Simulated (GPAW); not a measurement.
An input for GPAW 26.7.0 (BeTe (P6_3mc)):

```python
import json
import numpy as np
from gpaw.mpi import world
from gpaw.response.g0w0 import G0W0

gw = G0W0('full.gpw',
    filename='gw',
    kpts=[0, 4],
    bands=(6, 10),
    ecut=96,
    nbands=194,
    integrate_gamma='WS',
    ppa=True)
gw.calculate()
res = {mode: {k: v for k, v in r.items() if k != 'sigma_eskwn'}
       for mode, r in gw.all_results.items()}

if world.rank == 0:
    with open('result.json', 'w') as f:
        json.dump(res, f, default=lambda x: x.tolist())
```

```sh
mpirun -n 4 gpaw python run.py
```

The stored states that it reads are on a 3×3×2 mesh. Symmetry: P6_3mc, No. 186, hexagonal system. Conventional cell: a = 3.997 Å, b = 3.997 Å, c = 6.587 Å, α = 90.00°, β = 90.00°, γ = 120.00°. Nearest to Be lie 4 Te at 2.45 to 2.46 Å. Te has 4 Be at 2.45 to 2.46 Å nearest. Farther neighbours and most contacts between anions are not listed.

How long will it take on 4 MPI ranks of Intel Xeon Platinum 8488C (Sapphire Rapids), shared host, and how much memory?

It took 26 s; on shared hardware allow 13 s to 52 s. Peak host memory was 1.5 GiB.

The screening grows as filled bands × empty bands × pairs of k points, times the square of the screening basis for the matrix.

[Paths, hosts, dates, memory and timing lines, banners, echoed tables and standing remarks are left out of the program output.]

[Logs are printed without paths, hosts, clocks, repeated set-up lines and the standing remarks that a program may print on its own settings, such as how far it seeks lower states.]

[Runs of the session that timed out or met a known fault of the program may be left out.]

[Hosts, paths, dates, database ids (printed as entryN), source tags and the programs' standing remarks are cut or masked in the printed files.]
